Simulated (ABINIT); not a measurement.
# Electronic dielectric constant and effective electron number of cubic boron phosphide from a coarse absorption table

A designer who puts a boron phosphide layer in the path of a near-infrared laser needs its refractive index, and hence the electronic part of its dielectric constant. Both follow from the absorption at higher photon energies. Here a table of seventeen computed absorption values is summed by hand to find the dielectric constant, the number of electrons that have responded, and what the transitions beyond the table can still add. The first attempt at the dielectric constant contains an error, which is found and corrected further on.

## From causality to two sums

In a cubic crystal the linear response to a long-wavelength field is a scalar. The polarization depends only on earlier fields, so

$$\varepsilon(\omega)-1=\int_0^\infty \chi(\tau)\,e^{i\omega\tau}\,d\tau .$$

For $\omega$ in the upper half plane the exponential decays, and $f=\varepsilon-1$ is analytic there. Integrate $f(\omega')/(\omega'-\omega)$ along the real axis, passing above the pole at $\omega$, and close the path with a large upper semicircle. The large arc gives nothing because $f$ vanishes at high frequency. The small arc gives $-i\pi f(\omega)$. Hence

$$P\int_{-\infty}^{\infty}\frac{f(\omega')}{\omega'-\omega}\,d\omega'=i\pi f(\omega).$$

The imaginary part of this equation contains $\varepsilon_2$ on the left and $\pi(\varepsilon_1-1)$ on the right. Since $\varepsilon_2$ is odd, the negative frequencies fold onto the positive ones with $1/(\omega'-\omega)+1/(\omega'+\omega)=2\omega'/(\omega'^2-\omega^2)$:

$$\varepsilon_1(\omega)-1=\frac{2}{\pi}P\int_0^\infty\frac{\omega'\varepsilon_2(\omega')}{\omega'^2-\omega^2}\,d\omega'.$$

At $\omega=0$ the weight is $1/\omega'$. Far above all absorption the right side becomes $-(2/\pi\omega^2)\int\omega'\varepsilon_2\,d\omega'$.

There the electrons move as if free. From $m_0\ddot x=-e\mathcal E$ follows $x=e\mathcal E/m_0\omega^2$, and the polarization $-nex$ gives $\varepsilon_1=1-\omega_p^2/\omega^2$ with $\omega_p^2=ne^2/\varepsilon_0m_0$. Equating the two forms yields the f-sum rule,

$$\int_0^\infty\omega'\varepsilon_2\,d\omega'=\frac{\pi}{2}\omega_p^2 .$$

Both relations keep their form when frequencies are replaced by photon energies. Only the valence electrons are counted below.

| quantity | symbol | value | unit | origin |
| --- | --- | --- | --- | --- |
| volume of the cell | $V$ | 23.36 | Å³ | from the cell |
| valence electrons in the cell: 1 P × 5 + 1 B × 3 | $N$ | 8 | – | counted from the periodic table |
| origin of the cell | $\text{cell}$ | measured (diffraction) | – | structure |
| k-point mesh of the calculation | $\mathbf{k}$ | 13×13×13 | – | setting of the run |
| Lorentzian broadening of the spectrum | $\eta$ | 0.05 | eV | setting of the run |
| width of the energy bins | $\Delta E$ | 1 | eV | chosen condition |
| upper end of the table | $E_{\max}$ | 19 | eV | chosen condition |
| wavelength | $\lambda$ | 1064 | nm | chosen condition |

Constants: $\hbar^2/2m_0$ = 3.81 eV Å²; $e^2/4\pi\varepsilon_0$ = 14.4 eV Å; $hc$ = 1239.8 eV nm.

## Plasma energy and absorption table

The valence-electron density is

$$n=\frac{N}{V}=\frac{8}{23.36\ \text{Å}^3}=0.3425\ \text{Å}^{-3}.$$

The free-electron plasma energy follows from

$$(\hbar\omega_p)^2=8\pi n\,\frac{e^2}{4\pi\varepsilon_0}\,\frac{\hbar^2}{2m_0},$$

$$\hbar\omega_p=\sqrt{8.608\ \text{Å}^{-3}\times14.4\ \text{eV Å}\times3.81\ \text{eV Å}^2}=21.73\ \text{eV}.$$

The absorption was computed with the PBE functional for independent particles, without local fields. The starting structure came from the Crystallography Open Database. Each row gives the mean of $\varepsilon_2$ over a bin 1 eV wide, and the weights are taken at the bin's centre.

mean of ε₂ in each bin, with the two integrands at the bin's centre (computed: ABINIT 10.8.3, DFT, PBE, plane waves with norm-conserving potentials (PseudoDojo), scalar-relativistic, independent-particle linear optical response without local fields):

| E (eV) | mean ε₂ | ε₂/E (1/eV) | E·ε₂ (eV) |
| --- | --- | --- | --- |
| 2.5 | 0.121 | 0.0484 | 0.302 |
| 3.5 | 2.46 | 0.703 | 8.61 |
| 4.5 | 7.49 | 1.66 | 33.7 |
| 5.5 | 25.6 | 4.65 | 141 |
| 6.5 | 20.6 | 3.17 | 134 |
| 7.5 | 8.38 | 1.12 | 62.9 |
| 8.5 | 5.91 | 0.695 | 50.2 |
| 9.5 | 4.52 | 0.476 | 42.9 |
| 10.5 | 1.98 | 0.189 | 20.8 |
| 11.5 | 2.21 | 0.192 | 25.4 |
| 12.5 | 1.53 | 0.122 | 19.1 |
| 13.5 | 1.06 | 0.0785 | 14.3 |
| 14.5 | 0.909 | 0.0627 | 13.2 |
| 15.5 | 0.648 | 0.0418 | 10.0 |
| 16.5 | 0.507 | 0.0307 | 8.37 |
| 17.5 | 0.422 | 0.0241 | 7.38 |
| 18.5 | 0.319 | 0.0172 | 5.90 |

Adding the third and fourth columns gives

$$\sum\frac{\varepsilon_2}{E}=13.29\ \text{eV}^{-1},\qquad \sum E\varepsilon_2=597.9\ \text{eV}.$$

These sums were formed before the entries were rounded; adding the printed entries changes the last digit by one or two units.

## The dielectric constant, first attempt

With the weight $1/E$ and bins of width $\Delta E$, the static value is

$$\varepsilon_{\rm table}=\frac{2}{\pi}\sum\frac{\varepsilon_2}{E}\,\Delta E=\frac{2}{\pi}\times13.29\times1=8.461 .$$

A limiting case tests the formula. If a medium absorbs nowhere, every entry of the table is zero, and the formula gives a dielectric constant of zero. Such a medium has no electronic polarization and must have the value one, as the vacuum does.

The fault lies in the passage from the integral to the sum. The dispersion relation was derived for $\varepsilon-1$, which vanishes on the large arc. The function $\varepsilon$ itself tends to one there, and the arc would then contribute $i\pi$. The sum is therefore $\varepsilon_1-1$, and the vacuum's one has to be added:

$$\varepsilon_{\rm table}=1+\frac{2}{\pi}\times13.29\times1=9.461 .$$

## Electrons counted and electrons left

The f-sum up to the end of the table, as a share of the full valence strength, defines

$$N_{\rm eff}=N\,\frac{(2/\pi)\sum E\varepsilon_2\,\Delta E}{(\hbar\omega_p)^2}=\frac{5.093\times597.9\times1}{21.73^2}=6.45 .$$

The rest, roughly one and a half electrons' worth of strength, lies above $E_{\max}=19$ eV. There $1/E^2$ is smaller than $1/E_{\max}^2$, so

$$\delta\varepsilon=\frac{2}{\pi}\int_{E_{\max}}^\infty\frac{E\varepsilon_2}{E^2}\,dE\le\frac{(\hbar\omega_p)^2(1-N_{\rm eff}/N)}{E_{\max}^2}.$$

$$\delta\varepsilon_{\max}=\frac{21.73^2\times0.1937}{19^2}=0.253 .$$

Taking half the bound as a guess gives

$$\varepsilon_\infty^{\rm est}=9.461+\frac{0.253}{2}=9.588 .$$

The mean transition energy shows why so many missing electrons matter so little:

$$\bar E=\sqrt{\frac{597.9}{13.29}}\ \text{eV}=6.71\ \text{eV}.$$

Strength at 19 eV polarizes the crystal only about an eighth as much as the same strength at $\bar E$.

## Refractive index at 1064 nm

The photon energy is

$$E_0=\frac{1239.8\ \text{eV nm}}{1064\ \text{nm}}=1.165\ \text{eV}.$$

Each entry of the fourth column is divided by $E^2-E_0^2$, and the quotients are added. The result is $13.89\ \text{eV}^{-1}$. The tail hardly changes at this low photon energy, so half the static bound is kept:

$$n(\lambda)=\sqrt{1+\frac{2}{\pi}\times13.89\times1+\frac{0.253}{2}}=3.157 .$$

| quantity | estimate | reference | unit | estimate less reference |
| --- | --- | --- | --- | --- |
| dielectric constant, table plus half the bound, against the program's sum over transitions (independent particles, no local fields) | 9.588 | 9.463 (a) | – | +0.12 (+1.3 %) |
| dielectric constant from the table alone | 9.461 | 9.463 (a) | – | −0.0020 (−0.0 %) |
| refractive index, against the root of the program's ε₁ at that photon energy | 3.157 | 3.133 (a) | – | +0.024 (+0.8 %) |

(a) Full calculation: ABINIT 10.8.3, DFT, PBE, plane waves with norm-conserving potentials (PseudoDojo), scalar-relativistic, independent-particle linear optical response without local fields.

## What the comparison shows

All the reference values come from the same calculation as the table. They test the summation and the tail, not the physics of boron phosphide.

The table alone agrees with the program's sum to about 0.002. The closeness is partly luck, because the coarse bins are not that accurate. If the absorption in the 5.5 eV bin were centred 0.1 eV away from the middle, the dielectric constant would change by about 0.05.

The excess of 0.12 in the full estimate is essentially the added half-bound, which also accounts for most of the excess in the index. Part of the difference belongs to the reference, which stops at the highest computed band and so omits some high-energy strength. The guess itself is also somewhat generous, as the last row of the absorption table shows. That row contributes only about 0.06 electron per eV. If $E\varepsilon_2$ does not rise again, the missing one and a half electrons must spread over at least some 25 eV. The average of $1/E^2$ over a uniform stretch from $E_a$ to $E_b$ is $1/(E_aE_b)$, which here is about 0.4 of $1/E_{\max}^2$. The tail is then at most about 0.1.

The table thus gives a dielectric constant of 9.461 with 6.45 of the 8 valence electrons responding, and the remaining counted electrons can raise it to 9.714 at most. With half of the tail bound included, the refractive index at 1064 nm is 3.157. Core electrons loosen the bound on the dielectric constant slightly: transitions from the core into filled valence states are blocked, and the valence share of the f-sum can exceed the valence count.

For a real crystal the input spectrum is the larger doubt. PBE places the transitions too low, which raises the response, and leaving out local fields usually raises it further. The missing electron–hole attraction acts the other way. At fixed strength $\varepsilon_1(0)-1$ varies as $1/\bar E^2$, so any relative error in the mean transition energy counts about twice. The comparison above does not show how large that error is, so a design should be checked against a measured index.

## Where the formula holds

The dispersion relation holds at any temperature and for any strength of electron–hole coupling, provided the response is linear and the spectrum includes these effects. The table describes a fixed lattice. Heating shifts and broadens the transitions, and phonons add weak absorption above the indirect gap.

The coarse sum serves only for photon energies well below the strong absorption; inside it, the principal value needs a fine mesh. At infrared frequencies near and below the optical phonons, the lattice adds its own polarization. Doping adds a free-carrier (Drude) term that grows towards low frequency. In crystallites of a few nanometres, confinement and surfaces change the spectrum, and in very intense light nonlinear response takes over.

Cost of the run (ABINIT, optical spectrum, PBE, BP, 2 atoms, k-mesh 13×13×13, cutoff 70 Ry): 0.68 s of wall time on 4 threads of AMD EPYC 9R45 (Zen 5), shared host. The earlier runs whose files it reads are not counted.
